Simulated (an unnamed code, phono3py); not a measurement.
# Calculated records

```
ZnO (zincite, P6_3mc): thermal conductivity with phono3py
1.0
     3.18745    0.00000    0.00000
    -1.59373    2.76042    0.00000
     0.00000    0.00000    5.15240
Zn O
2 2
Direct
  0.33333 0.66667 0.50027
  0.66667 0.33333 0.00027
  0.66667 0.33333 0.37874
  0.33333 0.66667 0.87874
# method: DFT LDA, scalar-relativistic, plane waves, PAW; PAW set soft_1; phono3py on the unnamed code's force constants (and 1 further level or step)
# program: the unnamed code and phono3py 4.10.0
# settings of one run: third order supercell 3×3×2, 3×3×2 supercell, pair cutoff 3.352 Å, dipole term on, q-mesh of the transport sums 17×17×9, isotopes natural, solver RTA, delta function tetrahedron
# notes: The last step of the mesh series (21x21x11 to 25x25x15) moves κ at 300 K by +1.1 %, while the coarsest mesh gives 73 % of the densest value. A measured thermal conductivity near room temperature is 60 W/m/K (arXiv:1611.05714); the calculated 47.5 W/m/K differs by -21 %. Missing scattering can’t explain a value that is too low; the supercell, the cutoff, the meshes, the functional and the use of 0 K frequencies can.
# κ at 300 K, RTA, natural isotopes, mesh 17×17×9: 44.6 W/m/K
# κ at 300 K, RTA, pure, mesh 17×17×9: 50.3 W/m/K
# κ at 300 K, with coherences, mesh 17×17×9: 44.7 W/m/K
# κ at 300 K, no dipole term, mesh 17×17×9: 48.9 W/m/K
```

Measured cost of this study's runs, whether or not they are used above (LDA, ZnO, 4 atoms in the unit cell, supercell 3×3×2, third-order supercell 3×3×2), on shared hosts:

| program | run | k-mesh | cutoff | dense mesh | hardware | runs | wall time |
| --- | --- | --- | --- | --- | --- | --- | --- |
| unnamed code | finite-displacement phonons and thermal conductivity | 9×9×6 | 420 eV | 17×17×9 | 1 × NVIDIA GB200 (shared by up to 2 runs) with 18 threads of Arm Neoverse V2 | 1 | 11 min |
| phono3py | three-phonon scattering from given force constants | – | – | 17×17×9 | 8 threads of Intel Xeon at 2.70GHz | 9 | 31 to 44 s each |
| phono3py | three-phonon scattering from given force constants (altered settings) | – | – | 5×5×3 | 8 threads of Intel Xeon at 2.70GHz | 1 | 1.1 s |
| phono3py | three-phonon scattering from given force constants (altered settings) | – | – | 7×7×5 | 8 threads of Intel Xeon at 2.70GHz | 1 | 1.5 s |
| phono3py | three-phonon scattering from given force constants (altered settings) | – | – | 11×11×7 | 8 threads of Intel Xeon at 2.70GHz | 1 | 5.7 s |
| phono3py | three-phonon scattering from given force constants | – | – | 15×15×9 | 8 threads of Intel Xeon at 2.70GHz | 1 | 21 s |
| phono3py | three-phonon scattering from given force constants | – | – | 21×21×11 | 8 threads of Intel Xeon at 2.70GHz | 1 | 1.9 min |
| phono3py | three-phonon scattering from given force constants | – | – | 25×25×15 | 8 threads of Intel Xeon at 2.70GHz | 2 | 1.5 s to 8.2 min each |
| phono3py | three-phonon scattering from given force constants (altered settings) | – | – | 17×17×9 | 8 threads of Intel Xeon at 2.70GHz | 1 | 38 s |

Each time is that of one step. Some steps read the files of earlier runs, which need not all be listed here.

[Logs are printed without paths, hosts, clocks, repeated set-up lines and the standing remarks that a program may print on its own settings, such as how far it seeks lower states.]

[Hosts, paths, dates, database ids (printed as entryN), source tags and the programs' standing remarks are cut or masked in the printed files.]

[A step with changed settings may run another functional than the one named; its input shows which.]
